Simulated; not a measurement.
# Charge state 0 of F_i (6-fold void) in LiTaF6 (R-3), part 2 of 2

One charge state (0) of a self-interstitial in LiTaF6 (R-3), run in a cell of 64 host atoms with 1 F put in.

Plane-wave PAW DFT, LDA; relaxation and single points of a defect supercell.

So far: The structure; Geometry, LDA.

## Step 3: Single point on the relaxed structure

Level of this step: plane-wave PAW DFT, LDA; single point of a neutral defect supercell on the structure relaxed with LDA.

The relaxed structure is kept and the sampling changed to a 2×2×2 shifted mesh. This run also reports how far each state near the gap is spread, and the spin density at the nuclei.

The sampling is now a 2×2×2 shifted mesh.

Contents of q0_M1.point/input.yaml:

```yaml
crystal:
  checkpoint: "../q0_M1.relax.run"
  host: checkpoint
basis:
  ecutwfc: 420
  xc_grid: 2
hamiltonian:
  xc: lda
kpoints:
  mp_grid: { grid: [2, 2, 2], shift: [0.5, 0.5, 0.5] }
magnetization:
  spin_polarized: true
  initial_magnetization: 1
  spin_locking: { lock_magnetization: hard }
scf:
  occupations: { method: fermi_dirac, width: 0.01 }
  max_iter: 60
output:
  forces: true
  eigenvalues: true
  charged_corrections:
    epsilon: 2.33
    static_epsilon: [6.24, 6.24, 6.42]
    defect_position: [0.403011, 0.403011, 0.403011]
  eigenstates: { localisation: true }
  populations: true
  efg: {}
checkpoint:
  write: "../q0_M1.point.run"
  compress: false
  write_wavefunctions: false
  write_every: 100000
```

Started as:

```
dft run input.yaml --threads 4 --pin off --max-ram 6594MiB --backend cpu --events-out ev --progress --plain --runs-dir out
```

Numbers of over 12 decimals in the logs are rounded to 6 here.

What it wrote:

```text
[...]
crystal.checkpoint: the structure is that of <dir>, a `relax` run, at its step 38: its result, under lda at a charge of 0 e; 65 atoms read, 2 with a starting moment; this run starts in the magnetic order that was found there; [...]
Ta: output.efg is read without spin–orbit coupling, which moves field gradients at and beside such atoms by some per cent and up to a factor of two; PAW files take it under magnetization.noncollinear and magnetization.spin_orbit
[...]
Crystal: 65 atoms, lattice volume = 779.824 Å³
Basis set: ecut = 420 eV, 15251 PW (Γ), exchange–correlation on 144×144×144 points (8 copies of the dense FFT grid, shifted against one another)
Bands: 301, of which v1, the nominal top of the filled ones, is band 236 counted from 1 (235 counted from 0)
Symmetry: 1 space group operations
[...]
k-points: 4 of 8 (time reversal used)
[...]
Starting moments: Σ|m| = 1 μB on 2 of 65 sites
[...]
SCF iter   1: F=—  HF=-118054.564991 eV  |F-HF|=—  |Δ(HF+E_count)|=         —  Δρ=4.19e-2 (↑3.92e-2 ↓4.19e-2)  dr2=6.45e1  dr2_m=4.43e-1  M=1.000 μB ∫|m|=1.139 μB  β_m=0.30  ethr=3.10e-3  ⟨swp⟩=6.0  Hψ=8316  notcnv=0  defer=186
[...]
SCF iter  16: F=-118037.400648 eV  HF=-118037.400648 eV  |F-HF|=2.85e-9  |Δ(HF+E_count)|=   6.02e-9  Δρ=5.82e-7 (↑2.49e-7 ↓5.82e-7)  dr2=3.52e-9  dr2_m=4.42e-10  M=1.000 μB ∫|m|=1.112 μB  ethr=8.77e-12  ⟨swp⟩=3.0  Hψ=5060  notcnv=0
SCF 1 converged in 16 iterations: F = -118037.400648 eV  dr2 = 3.52e-9
[...]
SCF converged after 16 iterations
[...]
Magnetization: 1.0000 μB (236.0000 up, 235.0000 down)
Absolute magnetization: 1.1128 μB (∫|ρ↑−ρ↓|, with the PAW one-centre terms)
[...]
Per-site moments (μB) at R_I (Å): [(-1.1458220356340585e-6, 0.791709), (-6.223850062449728e-5, 0.779418), (6.571636322940327e-5, 0.781317), [... 62 left out ...]
Free energy (F): -118037.400648 eV
[...]
Internal energy: -118037.400648 eV  (E = F + TS)
E sigma→0 (E₀):  -118037.400648 eV
Fermi energy:    1.644580 (↑ 4.257960, ↓ 1.556437) eV
[...]
--- Forces (eV/Å), atoms counted from 1 ---
  atom   1  Li     0.00018638     0.00040055     0.00055778
  atom   2  Ta    -0.00820584    -0.00409371    -0.00776748
  [... 6 atoms left out ...]
  atom   9  Li     0.00086366    -0.00018493    -0.00051917
  [... 3 atoms left out ...]
  atom  13  F     -0.00283697    -0.00063661     0.00656639
  atom  14  F      0.00195760    -0.00476770    -0.00322974
  [... 2 atoms left out ...]
  atom  17  Li    -0.00667749    -0.00137808     0.00177943
  [... 1 atom left out ...]
  atom  19  F     -0.00174377     0.00304950     0.00231314
  [... 13 atoms left out ...]
  atom  33  Li    -0.00037849    -0.00241457     0.00220785
  [... 2 atoms left out ...]
  atom  36  F      0.00536903     0.00371340     0.00093273
  [... 3 atoms left out ...]
  atom  40  F      0.00201723     0.00393136    -0.00140287
  [... 17 atoms left out ...]
  atom  58  Ta     0.00389565    -0.00412811     0.00293973
  [... 6 atoms left out ...]
  atom  65  F     -0.00190141    -0.00020663    -0.00566286
  max |Σ_I F_I| component: 7.61e-6 eV/Å
--- PAW observables at the nuclei: V_zz in 10²¹ V/m², potentials from the cell's mean, atoms counted from 1 ---
  [... 16 lines on atoms farther from the defect left out ...]
  atom   9  Li V_zz =    +0.013784   η = 0.6658   by run symmetry: allowed
            electrostatic potential = -167.778029 V   contact ρ = 91.277348 e/Å³   contact ρ_s (e/Å³): all electrons -0.000005, valence -0.000005
  [... 6 lines on atoms farther from the defect left out ...]
  atom  13  F  V_zz =    +4.170833   η = 0.0745   by run symmetry: allowed
[...]
atom  14  F  V_zz =    +4.314115   η = 0.1615   by run symmetry: allowed
[...]
atom  17  Li V_zz =    +0.051796   η = 0.5730   by run symmetry: allowed
[...]
atom  19  F  V_zz =    +4.489969   η = 0.1738   by run symmetry: allowed
[...]
atom  33  Li V_zz =    +0.014100   η = 0.1891   by run symmetry: allowed
[...]
atom  36  F  V_zz =    +3.943394   η = 0.0645   by run symmetry: allowed
[...]
atom  40  F  V_zz =    +4.191324   η = 0.1454   by run symmetry: allowed
[...]
atom  58  Ta V_zz =    -3.867326   η = 0.4804   by run symmetry: allowed
[...]
atom  65  F  V_zz =    +4.727906   η = 0.6673   by run symmetry: allowed
[...]
--- Band table (eV; the first three rows and the last of 8) ---
[...]
[... further k-points left out ...]
--- Löwdin populations: 65 sites ---
  site symbol       q [e]    m [muB]
     0     Li      2.2745    -0.0002
     1     Ta     10.9634    -0.0004
  [... 6 atoms left out ...]
     8     Li      2.2726    -0.0000
  [... 3 atoms left out ...]
    12      F      7.4218     0.0001
    13      F      7.4241     0.0000
  [... 2 atoms left out ...]
    16     Li      2.2767    -0.0006
  [... 1 atom left out ...]
    18      F      7.4212     0.0042
  [... 13 atoms left out ...]
    32     Li      2.2757    -0.0001
  [... 2 atoms left out ...]
    35      F      7.4124     0.0048
  [... 3 atoms left out ...]
    39      F      7.4204     0.0002
  [... 17 atoms left out ...]
    57     Ta     10.9642    -0.0010
  [... 6 atoms left out ...]
    64      F      7.3900     0.1179
  spilling = 0.003886 (of n_electrons = 471.000000)
```

Wall time 4.1 min (4 threads of Arm Neoverse V2, shared host); peak memory 4.5 GiB.

Under LDA at a 2×2×2 shifted mesh the largest force component on this structure is 0.01 eV/Å.

From eigenstates.tsv, first k-point; energies on the run's zero. The participation number counts the atoms that a state is spread over, of 65; bands count from 0.

```tsv
spin	band	energy (eV)	occupation	participation	largest share on	share
down	229	0.726	1.00	37.2	F29	0.05
down	230	0.741	1.00	33.8	F4	0.06
down	231	0.772	1.00	19.9	F44	0.13
down	232	0.867	1.00	10.3	F23	0.21
down	233	0.933	1.00	7.2	F44	0.32
down	234	1.036	1.00	5.7	F65	0.35
down	235	2.087	0.00	3.4	F23	0.40
down	236	7.307	0.00	8.7	Ta50	0.30
down	237	7.338	0.00	16.0	Ta18	0.14
down	238	7.345	0.00	14.9	Ta34	0.17
down	239	7.360	0.00	12.9	Ta58	0.15
up	230	0.726	1.00	36.9	F44	0.08
up	231	0.737	1.00	33.5	F3	0.06
up	232	0.765	1.00	22.7	F4	0.11
up	233	0.790	1.00	24.2	F65	0.11
up	234	0.819	1.00	13.4	F44	0.14
up	235	1.208	1.00	6.2	F65	0.21
up	236	7.301	0.00	6.7	Ta50	0.36
up	237	7.337	0.00	16.2	Ta18	0.14
up	238	7.344	0.00	15.1	Ta34	0.17
up	239	7.357	0.00	13.0	Ta58	0.15
up	240	7.384	0.00	16.1	Ta26	0.13
```

Under LDA at the first k-point of a 2×2×2 shifted mesh, the highest filled state is spin up, spread over 6 of 65 atoms, and the lowest empty one, 0.88 eV above it, is spin down, spread over 3 of 65 atoms.

Löwdin populations of the atoms near the centre, and their excess over far atoms of the same element, which can also hold differences between inequivalent host sites (the log counts sites from 0):

```tsv
atom	distance from the centre (Å)	electrons	excess
F65	1.73	7.390	-0.027
F40	2.07	7.420	0.004
F14	2.08	7.424	0.008
F19	2.13	7.421	0.005
F13	2.16	7.422	0.005
F36	2.27	7.412	-0.004
Ta58	2.60	10.964	0.002
Li17	2.87	2.277	0.004
```

The largest moments in the atoms' spheres: F23 0.40, F27 0.35, F65 0.11, F44 0.04, F31 0.03, F38 0.02 μB.

Isotropic hyperfine couplings from the contact spin densities (Fermi contact term with core polarisation, no dipolar part), the largest:

```tsv
atom	isotope	distance from the centre (Å)	contact spin density (e/Å³)	A (MHz)
F27	19F	4.92	0.103	64.5
Ta50	181Ta	3.32	-0.758	-60.9
F23	19F	3.52	0.0916	57.1
F31	19F	3.91	0.0772	48.1
F65	19F	1.73	0.0204	12.7
F44	19F	5.01	0.0144	9.0
F38	19F	3.19	-0.00836	-5.2
F5	19F	3.27	-0.00403	-2.5
F64	19F	4.37	-0.00395	-2.5
F4	19F	3.37	-0.00351	-2.2
```

## Step 4: One more run at this charge

The first relaxation is repeated from another random start, with a change in its input.

Contents of q0_M1.try0/input.yaml:

```yaml
crystal:
  lattice:
    - [2.5133515, 1.45108418, 4.45460925]
    - [-2.5133515, 1.45108418, 4.45460925]
    - [0.0, -2.90216831, 4.45460926]
  atoms:
    - { symbol: Li, position: [0.5, 0.5, 0.5] }
    - { symbol: Ta, position: [0.0, 0.0, 0.0] }
    - { symbol: F, position: [0.63733918, 0.24706807, 0.86987392] }
    - { symbol: F, position: [0.24706807, 0.86987392, 0.63733918] }
    - { symbol: F, position: [0.86987392, 0.63733918, 0.24706807] }
    - { symbol: F, position: [0.36266082, 0.75293193, 0.13012608] }
    - { symbol: F, position: [0.75293193, 0.13012608, 0.36266082] }
    - { symbol: F, position: [0.13012608, 0.36266082, 0.75293193] }
  supercell: [2, 2, 2]
  defects:
    - { interstitial: { symbol: F, position: [0.403011, 0.403011, 0.403011] } }
basis:
  ecutwfc: 420
  xc_grid: 2
hamiltonian:
  xc: lda
kpoints:
  mp_grid: { grid: [1, 1, 1], shift: [0.25, 0.25, 0.25] }
magnetization:
  spin_polarized: true
  initial_magnetization: 1
scf:
  occupations: { method: fermi_dirac, width: 0.01 }
  max_iter: 60
output:
  forces: true
  charged_corrections:
    epsilon: 2.33
    static_epsilon: [6.24, 6.24, 6.42]
    defect_position: [0.403011, 0.403011, 0.403011]
relax:
  f_tol: 0.02
  max_steps: 40
  random_displacement: { amplitude: 0.05, seed: 3823 }
```

What it wrote:

```text
[...]
Crystal: 65 atoms, lattice volume = 779.824 Å³
Basis set: ecut = 420 eV, 15251 PW (Γ), exchange–correlation on 144×144×144 points (8 copies of the dense FFT grid, shifted against one another)
Bands: 301, of which v1, the nominal top of the filled ones, is band 236 counted from 1 (235 counted from 0)
Symmetry: 1 space group operations
k-points: 1
[...]
Starting moments: Σ|m| = 1 μB on 65 of 65 sites
[...]
SCF iter   1: F=—  HF=-118018.878260 eV  |F-HF|=—  |Δ(HF+E_count)|=         —  Δρ=4.47e-2 (↑4.47e-2 ↓4.31e-2)  dr2=7.95e1  dr2_m=3.52e-1  M=-0.121 μB ∫|m|=0.662 μB  β_m=0.30  ethr=3.10e-3  ⟨swp⟩=6.0  Hψ=2184  notcnv=0  defer=28
[...]
SCF iter  17: F=-118034.597512 eV  HF=-118034.597512 eV  |F-HF|=2.51e-8  |Δ(HF+E_count)|=   8.39e-8  Δρ=7.12e-6 (↑7.12e-6 ↓4.04e-7)  dr2=9.30e-8  dr2_m=9.13e-8  M=-1.000 μB ∫|m|=1.059 μB  ethr=2.08e-10  ⟨swp⟩=2.0  Hψ=1065  notcnv=0
SCF 1 converged in 17 iterations: F = -118034.597512 eV  dr2 = 9.30e-8
[...]
relax step   1: F+E_penalty+E_count = -118034.59751185 eV  Δ(F+E_penalty+E_count) = +0.000e0 eV  max|allowed force component| = 2.921e0 eV/Å  Δτ_max = 0.0000 Å  (17 SCF iters, dr2 threshold 1.00e-5 eV, accepted)
[... from here on, the SCF cycles and remarks between the steps are left out, and one step in 5 is shown ...]
relax step   2: F+E_penalty+E_count = -118036.24309878 eV  Δ(F+E_penalty+E_count) = -1.646e0 eV  max|allowed force component| = 1.112e0 eV/Å  Δτ_max = 0.1712 Å  (8 SCF iters, dr2 threshold 1.00e-4 eV, accepted)
relax step   5: F+E_penalty+E_count = -118036.76063676 eV  Δ(F+E_penalty+E_count) = -3.498e-2 eV  max|allowed force component| = 2.450e-1 eV/Å  Δτ_max = 0.0748 Å  (7 SCF iters, dr2 threshold 7.40e-6 eV, accepted)
relax step  10: F+E_penalty+E_count = -118037.07096997 eV  Δ(F+E_penalty+E_count) = +7.993e-2 eV  max|allowed force component| = 1.990e0 eV/Å  Δτ_max = 0.1947 Å  (7 SCF iters, dr2 threshold 1.00e-4 eV, rejected (line search))
relax step  15: F+E_penalty+E_count = -118037.25207824 eV  Δ(F+E_penalty+E_count) = -3.844e-3 eV  max|allowed force component| = 1.367e-1 eV/Å  Δτ_max = 0.1217 Å  (9 SCF iters, accepted)
relax step  20: F+E_penalty+E_count = -118037.28077536 eV  Δ(F+E_penalty+E_count) = -1.046e-2 eV  max|allowed force component| = 3.450e-1 eV/Å  Δτ_max = 0.0398 Å  (5 SCF iters, dr2 threshold 1.00e-4 eV, accepted)
relax step  25: F+E_penalty+E_count = -118037.31000258 eV  Δ(F+E_penalty+E_count) = -1.560e-3 eV  max|allowed force component| = 7.709e-2 eV/Å  Δτ_max = 0.1000 Å  (10 SCF iters, accepted)
relax step  30: F+E_penalty+E_count = -118037.30921623 eV  Δ(F+E_penalty+E_count) = +6.374e-3 eV  max|allowed force component| = 4.436e-1 eV/Å  Δτ_max = 0.1951 Å  (9 SCF iters, dr2 threshold 2.44e-5 eV, rejected (line search))
relax step  35: F+E_penalty+E_count = -118037.34599171 eV  Δ(F+E_penalty+E_count) = -1.475e-3 eV  max|allowed force component| = 6.861e-2 eV/Å  Δτ_max = 0.0264 Å  (5 SCF iters, dr2 threshold 1.54e-5 eV, accepted)
relax step  39: F+E_penalty+E_count = -118037.34911199 eV  Δ(F+E_penalty+E_count) = -9.844e-5 eV  max|allowed force component| = 5.667e-3 eV/Å  Δτ_max = 0.0024 Å  (6 SCF iters, accepted)
NSCF: frozen V_eff on 1 k-points
[...]
SCF converged after 6 iterations
Magnetization: -1.0000 μB (235.0000 up, 236.0000 down)
Absolute magnetization: 1.1136 μB (∫|ρ↑−ρ↓|, with the PAW one-centre terms)
[...]
Per-site moments (μB) at R_I (Å): [(1.659104372260791e-6, 0.791861), (8.241361568248152e-5, 0.779336), (-0.00157149, 0.780207), [... 62 left out ...]
Free energy (F): -118037.349112 eV
[...]
Internal energy: -118037.349112 eV  (E = F + TS)
E sigma→0 (E₀):  -118037.349112 eV
Fermi energy:    1.652043 eV
[...]
--- Forces (eV/Å), atoms counted from 1 ---
  atom   1  Li    -0.00088300    -0.00069168     0.00029263
  atom   2  Ta     0.00207210    -0.00265022     0.00067061
  [... 10 atoms left out ...]
  atom  13  F     -0.00066744    -0.00048325    -0.00157011
  atom  14  F      0.00243641    -0.00140703    -0.00100950
  [... 2 atoms left out ...]
  atom  17  Li     0.00177129     0.00083487     0.00016075
  [... 1 atom left out ...]
  atom  19  F     -0.00022104    -0.00009737     0.00114407
  [... 3 atoms left out ...]
  atom  23  F      0.00003584     0.00041743    -0.00018152
  [... 9 atoms left out ...]
  atom  33  Li     0.00000460     0.00024400    -0.00022206
  [... 2 atoms left out ...]
  atom  36  F     -0.00053503    -0.00051931    -0.00004143
  [... 3 atoms left out ...]
  atom  40  F      0.00093297     0.00026282    -0.00062076
  [... 17 atoms left out ...]
  atom  58  Ta     0.00129772    -0.00030672    -0.00109650
  [... 6 atoms left out ...]
  atom  65  F     -0.00274152     0.00171905    -0.00094476
  max |Σ_I F_I| component: 8.18e-6 eV/Å
--- Band table (eV) ---
[...]
--- The result so far, ahead of a search for a lower minimum behind the relaxation; the run's own can be another ---
--- Relaxed structure (39 steps of the walk, 36 accepted, 0 SCFs on fresh bases) ---
  F+E_penalty+E_count = -118037.34911199 eV   max|allowed force component| = 5.667e-3 eV/Å
  atoms:
    - { symbol: Li, position: [0.258530, 0.246924, 0.245282] }
    - { symbol: Ta, position: [0.008515, 0.003410, -0.003284] }
[...]
- { symbol: F, position: [0.435129, 0.323309, 0.620262] }
    - { symbol: F, position: [0.081558, 0.260575, 0.623188] }
[...]
- { symbol: Li, position: [0.253038, 0.750178, 0.248300] }
    [... 1 atom left out ...]
    - { symbol: F, position: [0.319056, 0.637333, 0.430717] }
[...]
- { symbol: F, position: [0.382328, 0.563180, 0.180551] }
[...]
- { symbol: Li, position: [0.754306, 0.252215, 0.247773] }
[...]
- { symbol: F, position: [0.621263, 0.442318, 0.313922] }
    [... 3 atoms left out ...]
    - { symbol: F, position: [0.571771, 0.182063, 0.373922] }
    [... 17 atoms left out ...]
    - { symbol: Ta, position: [0.499308, 0.504922, 0.496759] }
    [... 6 atoms left out ...]
    - { symbol: F, position: [0.206348, 0.419748, 0.536629] }
    [... 65 atoms left out ...]
```

The job ended after 17 min (4 threads; peak memory 2.5 GiB; 66 min of CPU time).

The change under test: free moment. Keys that steer the run, such as step limits, occupations and the start, can differ too, as the input shows.

Relaxation path (22 of 39):

```tsv
step	energy less that of the first step (eV)	largest force component (eV/Å)
1	0.0000	2.9215
3	-2.0175	0.6196
5	-2.1631	0.2450
6	-2.2110	0.3330
8	-2.3942	0.5380
10	-2.4735	1.9904
12	-2.6289	0.3278
14	-2.6507	0.0724
15	-2.6546	0.1367
17	-2.6637	0.0720
19	-2.6728	0.4459
21	-2.6985	0.2423
23	-2.6938	0.1716
25	-2.7125	0.0771
26	-2.7139	0.0342
28	-2.7153	0.0350
30	-2.7117	0.4436
32	-2.7334	0.2092
34	-2.7470	0.1628
35	-2.7485	0.0686
37	-2.7513	0.0324
39	-2.7516	0.0057
```

Relaxation steps 10, 23, 30 were tried and not accepted.

The atoms that moved most (Å, from the sites as typed, ahead of the random displacement, the mean shift of all atoms taken out):

```tsv
atom	dx	dy	dz	length
F65	-1.078	-1.300	-0.412	1.738
F14	0.076	-0.965	-1.403	1.704
F45	-0.495	0.293	-0.461	0.737
F51	-0.013	0.204	0.211	0.293
F16	0.053	-0.063	0.226	0.241
F43	0.016	0.196	0.113	0.227
F46	0.024	-0.083	-0.116	0.145
F56	0.100	0.001	0.103	0.144
```

With the change (free moment) the relaxation ends 0.000 eV below the first, level with it.

From the caveats of place-levels on the LDA run of this state at a 2×2×2 shifted mesh, each cut to its opening words:

- charge 0 (1 μB): its alignment at atomic sites does not stand: no potential alignment: what the cell's atoms and the host's sites leave over but for strayed atoms and the sites [...]
- charge 0 (1 μB): its displacements don't fall off away from the defect: farther atoms stand 0.07 Å off the host's places
- charge 0 (1 μB): it set out from the moments of a save, which an earlier run chose

The relaxation ends 42 meV an atom lower than the displaced start, with a largest force component of 0.0057 eV/Å.

## Step 5: Summary of results

```
charge                                                                 : 0
total moment                                                           : 1.00 μB, locked in the input
energy gained in the first finished relaxation of this state as set up : 3.00 eV, from the start as set up
largest displacement from the places given at the start                : 1.74 Å
neighbours of F65                                                      : Ta 1.94, Li 2.06, F 2.21, F 2.44, F 2.53, F 2.60 Å
highest filled state at the first k-point                              : spin up, spread over 6 of 65 atoms
lowest empty state at the first k-point                                : 0.88 eV above it, spin down, spread over 3 of 65 atoms
largest moment in an atom's sphere                                     : 0.40 μB on F23
largest contact hyperfine coupling                                     : 65 MHz (19F, F27)
```

In words: At charge 0 the cell relaxes by 3.00 eV from its start (a figure that depends in part on that start) in its first finished relaxation; after the last one (LDA) atoms stand up to 1.74 Å from the places given at the start; at the first k-point the highest filled state is spread over 6 of 65 atoms and the lowest empty one lies 0.88 eV above it. place-levels (LDA) holds charge 0 at 1 μB, and puts (+1/0) at 0.63 eV and (0/−1) at 1.83 eV above the valence top, with a gap of 6.56 eV. The energy fell by 2.995 eV from the randomly displaced start; against the sites as typed, F65 ends farthest off, by 1.74 Å, once the mean shift is taken out. F65 ends 1.73 Å from where it was put, so the defect's name tells the start alone. With the change (free moment) the relaxation ends 0.000 eV below the first, level with it. What this leaves open: LDA makes the gap too small and tends to spread out bound carriers; spin–orbit coupling, which can matter with heavy atoms, is left out.

[Logs are printed without paths, hosts, clocks, repeated set-up lines and the standing remarks that a program may print on its own settings, such as how far it seeks lower states.]

[Hosts, paths, dates, database ids (printed as entryN), source tags and the programs' standing remarks are cut or masked in the printed files.]

[A defect's name tells the site on which it was built; relaxed atoms can leave that site.]

[For some hosts the program warned that the k-mesh of the response run may be too coarse for force constants and the static dielectric constant; such warnings are not shown here.]
